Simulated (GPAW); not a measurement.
Computed results, one entry a study.

```cif
data_mgo
_symmetry_space_group_name_H-M 'P6_3mc'
_symmetry_Int_Tables_number 186
_cell_length_a 3.3078
_cell_length_b 3.3078
_cell_length_c 4.9829
_cell_angle_alpha 90.000
_cell_angle_beta 90.000
_cell_angle_gamma 120.000
_cell_volume 47.22
loop_
_atom_site_label
_atom_site_type_symbol
_atom_site_symmetry_multiplicity
_atom_site_Wyckoff_symbol
_atom_site_fract_x
_atom_site_fract_y
_atom_site_fract_z
_atom_site_occupancy
Mg1 Mg 2 b 0.33333 0.66667 0.00216 1
O1 O 2 b 0.33333 0.66667 0.40244 1
_calc_subject 'How the form of the self-energy moves the gap of MgO (P6_3mc)'
_calc_method 'DFT, LDA, plane waves, PAW (and 3 further levels or steps)'
_calc_program 'GPAW 26.7.0'
_calc_settings_of_one_run 'cutoff 600 eV, GPAW PAW setups 1.2.1 data release, 3×3×4 k-mesh, nbands 168'
_calc_cost '6 runs, 1.8 min in all on 4 MPI ranks of Arm Neoverse V1, shared host (the runs of this entry)'
_calc_notes 'The cell and positions are those that the Materials Project relaxed with its own functionals (PBE, PBE+U or r2SCAN), kept fixed. This is not the form that MgO usually takes at ambient conditions. Bands and cutoff are finite, so the gap is not at the basis limit. The miss can reach some tenths of an eV and take either sign; the mesh is an error of its own. The 3×3×4 mesh is coarse for this cell, which bears on the long-range parts of exchange and screening.'
_calc_g0w0_godby_needs_plasmon_pole '5.336 eV'
_calc_one_shot_hse06 '5.225 eV'
_calc_g0w0_extrapolated_in_the_cutoff '5.783 eV'
_calc_one_shot_pbe0 '5.936 eV'
_calc_g0w0_full_frequency_hilbert_transform '5.371 eV'
_calc_known_limits 'not at the basis limit; coarse k mesh'
```

[Paths, hosts, dates, memory and timing lines, banners, echoed tables and standing remarks are left out of the program output.]

[Logs are printed without paths, hosts, clocks, repeated set-up lines and the standing remarks that a program may print on its own settings, such as how far it seeks lower states.]

[Runs of the session that timed out or met a known fault of the program may be left out.]

[Hosts, paths, dates, database ids (printed as entryN), source tags and the programs' standing remarks are cut or masked in the printed files.]
